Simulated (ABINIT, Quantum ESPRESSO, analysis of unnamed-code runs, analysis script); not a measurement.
# Where Al_i (6-fold void) puts its levels in AlH3 (R-3c) (Quantum ESPRESSO)

At which Fermi levels does Al_i (6-fold void) in AlH3 (R-3c) change its charge? Model: a cell of 64 host atoms with 1 Al put in.

Method: Quantum ESPRESSO plane-wave DFT, PBEsol, GBRV 1.5 PBEsol potentials, in Quantum ESPRESSO 7.5.

## (1) Set-up

The cell holds 65 atoms: 17 Al and 48 H. Its edges and angles: a = 9.315 Å, b = 9.315 Å, c = 9.315 Å, α = 55.6°, β = 55.6°, γ = 55.6°. It derives from AlH3 (space group R-3c). Nearest the centre at fractional (0.091, 0.091, 0.091): Al65 at 0.00 Å, H22 at 1.71 Å, H15 at 1.71 Å, H37 at 1.71 Å, H16 at 1.83 Å, H19 at 1.83 Å, H36 at 1.83 Å, Al2 at 2.13 Å.

As a file:

```
CELL_PARAMETERS angstrom
4.34408 2.50806 7.84861
-4.34408 2.50806 7.84861
0.00000 -5.01612 7.84861
ATOMIC_POSITIONS crystal
Al 0.25000 0.25000 0.25000
Al 0.00000 0.00000 0.00000
H 0.20133 0.37500 0.04867
H 0.37500 0.04867 0.20133
H 0.45133 0.29867 0.12500
H 0.12500 0.45133 0.29867
H 0.29867 0.12500 0.45133
H 0.04867 0.20133 0.37500
Al 0.25000 0.25000 0.75000
Al 0.00000 0.00000 0.50000
H 0.20133 0.37500 0.54867
H 0.37500 0.04867 0.70133
H 0.45133 0.29867 0.62500
H 0.12500 0.45133 0.79867
H 0.29867 0.12500 0.95133
H 0.04867 0.20133 0.87500
Al 0.25000 0.75000 0.25000
Al 0.00000 0.50000 0.00000
H 0.20133 0.87500 0.04867
H 0.37500 0.54867 0.20133
H 0.45133 0.79867 0.12500
H 0.12500 0.95133 0.29867
H 0.29867 0.62500 0.45133
H 0.04867 0.70133 0.37500
Al 0.25000 0.75000 0.75000
Al 0.00000 0.50000 0.50000
H 0.20133 0.87500 0.54867
H 0.37500 0.54867 0.70133
H 0.45133 0.79867 0.62500
H 0.12500 0.95133 0.79867
H 0.29867 0.62500 0.95133
H 0.04867 0.70133 0.87500
Al 0.75000 0.25000 0.25000
Al 0.50000 0.00000 0.00000
H 0.70133 0.37500 0.04867
H 0.87500 0.04867 0.20133
H 0.95133 0.29867 0.12500
H 0.62500 0.45133 0.29867
H 0.79867 0.12500 0.45133
H 0.54867 0.20133 0.37500
Al 0.75000 0.25000 0.75000
Al 0.50000 0.00000 0.50000
H 0.70133 0.37500 0.54867
H 0.87500 0.04867 0.70133
H 0.95133 0.29867 0.62500
H 0.62500 0.45133 0.79867
H 0.79867 0.12500 0.95133
H 0.54867 0.20133 0.87500
Al 0.75000 0.75000 0.25000
Al 0.50000 0.50000 0.00000
H 0.70133 0.87500 0.04867
H 0.87500 0.54867 0.20133
H 0.95133 0.79867 0.12500
H 0.62500 0.95133 0.29867
H 0.79867 0.62500 0.45133
H 0.54867 0.70133 0.37500
Al 0.75000 0.75000 0.75000
Al 0.50000 0.50000 0.50000
H 0.70133 0.87500 0.54867
H 0.87500 0.54867 0.70133
H 0.95133 0.79867 0.62500
H 0.62500 0.95133 0.79867
H 0.79867 0.62500 0.95133
H 0.54867 0.70133 0.87500
Al 0.09057 0.09057 0.09057
```

The host's dielectric constants go in as inputs: (5.00, 5.00, 5.21) along x, y and z for the electrons alone, (11.75, 11.75, 14.61) along x, y and z with the ions, from a response run on this crystal (DFPT, PBEsol, ph.x of Quantum ESPRESSO) at that run's own cell.

The cell's shortest repeat is 8.7 Å.

## (2) Quantum ESPRESSO: the charge states

Each charge needs its own total energy at its own relaxed structure. The first state starts from small random displacements of the atoms near the defect, and the others from the structure of a charge already relaxed. A uniform background keeps charged cells neutral.

Method: Quantum ESPRESSO plane-wave DFT, PBEsol, GBRV 1.5 PBEsol potentials. One state in full; the table below says how the others differ.

The input, pw.in:

```
&CONTROL
  calculation = 'relax'
  prefix = 'pwscf'
  outdir = './tmp'
  pseudo_dir = './pseudo'
  tprnfor = .true.
  disk_io = 'low'
  nstep = 70
  forc_conv_thr = 0.00078
  etot_conv_thr = 0.0001
/
&SYSTEM
  ibrav = 0
  nat = 65
  ntyp = 2
  ecutwfc = 40
  ecutrho = 324
  nbnd = 53
  occupations = 'fixed'
  tot_charge = 1
  nosym = .true.
/
&ELECTRONS
  conv_thr = 6d-08
  electron_maxstep = 100
  mixing_beta = 0.5
/
&IONS
  ion_dynamics = 'bfgs'
/
ATOMIC_SPECIES
Al    26.9815 al_pbesol_v1.uspp.F.UPF
H      1.0080 h_pbesol_v1.4.uspp.F.UPF
CELL_PARAMETERS angstrom
   4.3440843242    2.5080583060    7.8486105122
  -4.3440843242    2.5080583060    7.8486105122
   0.0000000000   -5.0161164122    7.8486105112
ATOMIC_POSITIONS crystal
Al     0.2500000000    0.2500000000    0.2500000000
Al    -0.0009453599   -0.0042107289    0.0066786359
[... 6 atom lines left out ...]
Al     0.2560707783    0.2508994370    0.7467617693
[... 4 atom lines left out ...]
H      0.1193266123    0.4508597803    0.8044760072
H      0.2953387868    0.1205483291    0.9564078071
H      0.0458537048    0.1992450858    0.8819605512
Al     0.2443407424    0.7540466946    0.2482428111
[... 1 atom line left out ...]
H      0.2064876758    0.8739337686    0.0428068964
[... 2 atom lines left out ...]
H      0.1292126547    0.9544997105    0.2926790915
[... 10 atom lines left out ...]
Al     0.7538570063    0.2539034763    0.2465708415
[... 2 atom lines left out ...]
H      0.8701915023    0.0457651394    0.2063573354
H      0.9489499470    0.3048130666    0.1254175644
[... 27 atom lines left out ...]
Al     0.0960962927    0.0846131851    0.0905820716
K_POINTS crystal
1
0.25 0.25 0.25 1.0
```

The input, pp_potential.in:

```
&INPUTPP
  prefix = 'pwscf'
  outdir = './tmp'
  filplot = 'potential.dat'
  plot_num = 11
/
&PLOT
  nfile = 1
  filepp(1) = 'potential.dat'
  iflag = 3
  output_format = 6
  fileout = 'potential.cube'
/
```

The run is started by

```sh
$ OMP_NUM_THREADS=1 mpirun -n 4 pw.x -in pw.in > pw.out
$ OMP_NUM_THREADS=1 mpirun -n 4 pp.x -in pp_potential.in > pp_potential.out
```

Log:

```text
[shortened: banners, details of potentials and solvers, and blank lines are left out]
     bravais-lattice index     =            0
     lattice parameter (alat)  =      17.6021  a.u.
     unit-cell volume          =    3462.3941 (a.u.)^3
     number of atoms/cell      =           65
     number of atomic types    =            2
     number of electrons       =        98.00
     number of Kohn-Sham states=           53
     kinetic-energy cutoff     =      40.0000  Ry
     charge density cutoff     =     324.0000  Ry
     scf convergence threshold =      6.0E-08
     mixing beta               =       0.5000
     number of iterations used =            8  plain     mixing
     energy convergence thresh.=      1.0E-04
     force convergence thresh. =      7.8E-04
     Exchange-correlation= SLA  PW   PSX  PSC
                           (   1   4  10   8   0   0   0)
     nstep                     =           70
     crystal axes: (cart. coord. in units of alat)
               a(1) = (   0.466373   0.269260   0.842612 )
               a(2) = (  -0.466373   0.269260   0.842612 )
               a(3) = (   0.000000  -0.538521   0.842612 )
     PseudoPot. # 1 for Al read from file:
     al_pbesol_v1.uspp.F.UPF
     Pseudo is Ultrasoft + core correction, Zval =  3.0
[...]
PseudoPot. # 2 for H  read from file:
     h_pbesol_v1.4.uspp.F.UPF
     Pseudo is Ultrasoft, Zval =  1.0
     atomic species   valence    mass     pseudopotential
     Al                3.00    26.98150     Al( 1.00)
     H                 1.00     1.00800     H ( 1.00)
     No symmetry found
     site n.     atom                  positions (alat units)
[...]
Total force =     0.003188     Total SCF correction =     0.000005
[...]
number of scf cycles    =  26
     number of bfgs steps    =  25
     energy             old  =    -168.5382450401 Ry
     energy             new  =    -168.5382664459 Ry
     CASE: energy            _new < energy            _old
     new trust radius        =       0.0053795475 bohr
[...]
ATOMIC_POSITIONS (crystal)
Al               0.2519099268        0.2524488162        0.2522960498
[...]
Self-consistent Calculation
     iteration #  1     ecut=    40.00 Ry     beta= 0.50
     total energy              =    -168.53828323 Ry
     estimated scf accuracy    <       0.00001073 Ry
     iteration #  2     ecut=    40.00 Ry     beta= 0.50
[...]
total energy              =    -168.53828426 Ry
     estimated scf accuracy    <          6.8E-10 Ry
     iteration #  7     ecut=    40.00 Ry     beta= 0.50
[...]
k = 0.0000-0.0000 0.2967 ( 14823 PWs)   bands (ev):
    -7.3488  -6.2850  -5.4360  -5.0057  -4.9692  -4.8553  -4.7981  -4.7756
[...]
highest occupied, lowest unoccupied level (ev):     4.5800    5.0513
!    total energy              =    -168.53828426 Ry
     estimated scf accuracy    <          6.2E-11 Ry
[...]
convergence has been achieved in   7 iterations
     Forces acting on atoms (cartesian axes, Ry/au):
     atom    1 type  1   force =     0.00019485   -0.00000855    0.00044441
[...]
Total force =     0.002742     Total SCF correction =     0.000005
[...]
bfgs converged in  27 scf cycles and  26 bfgs steps
[...]
End of BFGS Geometry Optimization
     Final energy             =    -168.5382842640 Ry
[...]
ATOMIC_POSITIONS (crystal)
Al               0.2519099268        0.2524488162        0.2522960498
[...]
JOB DONE.
```

Elapsed: 3.7 min, on 4 MPI ranks of Arm Neoverse V2, shared host; peak memory 0.81 GiB.

The runs, on 4 MPI ranks of Arm Neoverse V2, shared host:

| charge | moment held (μB) | k-points | occupations | outcome | force calls | largest force component (eV/Å) | time |
| --- | --- | --- | --- | --- | --- | --- | --- |
| +1 | no spin | one point at (¼, ¼, ¼) | fixed | converged | 27 | 0.019 | 3.7 min |
| +1 | no spin | 2×2×2 shifted by half a step | fixed | converged | 1 | 0.12 | 29 s |
| +3 | no spin | one point at (¼, ¼, ¼) | fixed | converged | 24 | 0.014 | 3 min |
| +3 | no spin | 2×2×2 shifted by half a step | fixed | converged | 1 | 0.075 | 28 s |
| +2 | 1 | one point at (¼, ¼, ¼) | fixed | converged | 17 | 0.018 | 4.6 min |
| +2 | 1 | 2×2×2 shifted by half a step | fixed | converged | 1 | 0.070 | 70 s |
| 0 | 1 | one point at (¼, ¼, ¼) | fixed | converged | 15 | 0.019 | 4.2 min |
| 0 | 1 | 2×2×2 shifted by half a step | fixed | converged | 1 | 0.097 | 77 s |

## (3) Corrections and levels

A charged cell interacts with its periodic copies and the background. The energy of a point charge, screened by the host's static dielectric constant, removes the leading part. The potential at far atoms (Gaussian weight of 0.7 Å), less the host's and less the model's, gives a shift, which enters times the charge.

The host is the defect-free supercell at the same k-points; band edges come from the unit cell, dense mesh. Chemical potentials: Al (fcc) and H (H2 molecule), in the same program.

Quantum ESPRESSO, by state, in eV:

| charge | moment (μB) | energy over the host, electrons at the valence top | point-charge term | shift at far sites | its spread | correction |
| --- | --- | --- | --- | --- | --- | --- |
| +1 | 0 | -90.400 | 0.206 | 0.245 | 0.172 | 0.450 |
| +3 | 0 | -97.094 | 1.851 | 0.143 | 0.166 | 2.280 |
| +2 | 1 | -93.778 | 0.823 | 0.193 | 0.167 | 1.208 |
| 0 | 1 | -86.482 | 0.000 | 0.339 | 0.152 | 0.000 |

Potentials at atomic sites for charge +1, some of the atoms:

```csv
atom,"distance from the model charge, at the starting site (Å)",potential less the host's (eV),point-charge model (eV)
H15,1.691,-0.793,-0.268
H36,1.795,-0.399,-0.241
Al9,2.753,0.266,-0.026
H14,2.938,0.393,-0.009
H4,3.149,0.522,-0.011
Al18,3.192,0.501,0.006
H47,3.544,0.000,0.019
H63,3.862,0.564,0.050
H48,3.994,0.476,0.052
H59,4.040,0.577,0.059
H40,4.131,0.034,0.058
H56,4.701,0.145,0.080
H44,4.808,0.113,0.065
Al50,4.835,0.497,0.070
H5,4.931,0.501,0.063
H55,4.933,0.228,0.084
```

Levels between the charges obtained, the lowest state of each, in eV from the valence top:

```
  level  corrected  uncorrected
(+3/+2)      2.245        3.316
(+2/+1)      2.621        3.378
 (+1/0)      3.467        3.917
```

Limit set by the element alone; other compounds of these elements are not counted. Chemical potentials from the elements' reference states: Al 0.00 eV, H -0.05 eV. Formation energies (Al-rich), with the Fermi level at the valence top and at the conduction bottom (gap 2.31 eV):

```csv
charge,at valence top (eV),at conduction bottom (eV),correction included (eV)
+3,-4.14,2.79,2.28
+2,-1.89,2.72,1.21
+1,0.73,3.04,0.45
0,4.20,4.20,0.00
```

```json
{"Fermi level (eV)": "0.00", "lowest formation energy (eV)": "-4.14"}
{"Fermi level (eV)": "0.21", "lowest formation energy (eV)": "-3.51"}
{"Fermi level (eV)": "0.42", "lowest formation energy (eV)": "-2.88"}
{"Fermi level (eV)": "0.63", "lowest formation energy (eV)": "-2.25"}
{"Fermi level (eV)": "0.84", "lowest formation energy (eV)": "-1.62"}
{"Fermi level (eV)": "1.05", "lowest formation energy (eV)": "-0.99"}
{"Fermi level (eV)": "1.26", "lowest formation energy (eV)": "-0.36"}
{"Fermi level (eV)": "1.47", "lowest formation energy (eV)": "0.27"}
{"Fermi level (eV)": "1.68", "lowest formation energy (eV)": "0.90"}
{"Fermi level (eV)": "1.89", "lowest formation energy (eV)": "1.53"}
{"Fermi level (eV)": "2.10", "lowest formation energy (eV)": "2.16"}
{"Fermi level (eV)": "2.31", "lowest formation energy (eV)": "2.72"}
```

Limit set by the element alone; other compounds of these elements are not counted. Chemical potentials from the elements' reference states: H 0.00 eV, Al -0.16 eV. Formation energies (H-rich), with the Fermi level at the valence top and at the conduction bottom (gap 2.31 eV):

```csv
charge,at valence top (eV),at conduction bottom (eV),correction included (eV)
+3,-3.97,2.95,2.28
+2,-1.73,2.89,1.21
+1,0.89,3.20,0.45
0,4.36,4.36,0.00
```

Fermi level (eV), lowest formation energy (eV) and a bar from the least value:
```
     0.00      -3.97 
     0.21      -3.34 ###
     0.42      -2.72 #####
     0.63      -2.09 ########
     0.84      -1.46 ###########
     1.05      -0.83 ##############
     1.26      -0.19 #################
     1.47       0.43 ###################
     1.68       1.06 ######################
     1.89       1.69 #########################
     2.10       2.32 ############################
     2.31       2.89 ##############################
```

## (4) Results

```yaml
gap_of_the_host: 2.31 eV
formation_energy_at_charge_plus_3_fermi_level_at_the_valence_top_the_exchanged_atoms_from_their_elements: -4.14 eV
```

What this shows: With Quantum ESPRESSO, Al_i (6-fold void) has (+3/+2) at 2.24 eV from the valence top, in doubt (see the remarks), in a gap of 2.31 eV (charges 0 to +3 were run). The largest correction, 2.280 eV at charge +3, is 1.851 eV from the point charge and 0.429 eV from the shift. Of the steps between neighbouring charges, (+2/+1) (2.62 eV) and (+1/0) (3.47 eV) lie outside the gap. Where such a step puts a carrier into a host band, it costs more at these k-points than at the band edge (no band-filling term is applied), and its value means little; where the carrier stays bound, the too small gap or a large relaxation puts the step outside. (+3/+2) stands at 2.24 eV corrected and at 2.98 eV with the shift of the neutral cell alone; the second value is within 0.25 eV of a band edge or past it. The correction assumes a bound carrier. (+3/+2) lies within 0.15 eV of a band edge, inside the error of the method. At charge 0 the farther half of the atoms holds 42 % of the site moments, so the unpaired carrier is spread over the cell. At charge 0, +1 and +2 the highest filled level, taken at these k-points, reaches the height of the host's conduction bottom or passes it, so a bound state there is at best a resonance with the band. The potential shift scatters over the far sites; times the charge that is up to 0.50 eV, a measure of how far the corrections hold. At the relaxations' single k-point the defect-free supercell missed the unit cell's energy by 0.02 eV an atom, so the energies were taken again on a 2×2×2 mesh, where forces reach 0.12 eV/Å: the structures are not quite minima there. Under Al-rich conditions the lowest formation energy of the charges run is negative for Fermi levels from 0.00 to 1.38 eV. Under H-rich conditions the lowest formation energy of the charges run is negative for Fermi levels from 0.00 to 1.32 eV. Where the chemical potentials rest on the H2 molecule, as in the limit rich in that element, it is taken at 0 K, with no correction of the binding and no zero-point energy. Limits: periodic copies of the defect are only 8.7 Å apart; PBEsol makes the gap too small and tends to spread out bound carriers; force components of up to 0.12 eV/Å remain in a run at the final settings.

[Logs are printed without paths, hosts, clocks, repeated set-up lines and the standing remarks that a program may print on its own settings, such as how far it seeks lower states.]

[Hosts, paths, dates, database ids (printed as entryN), source tags and the programs' standing remarks are cut or masked in the printed files.]

[Where a table of states has a column of steps, it counts the stored structures, which are thinned; the runs took as many ionic steps or more.]

[For some hosts the program warned that the k-mesh of the response run may be too coarse for force constants and the static dielectric constant; such warnings are not shown here.]
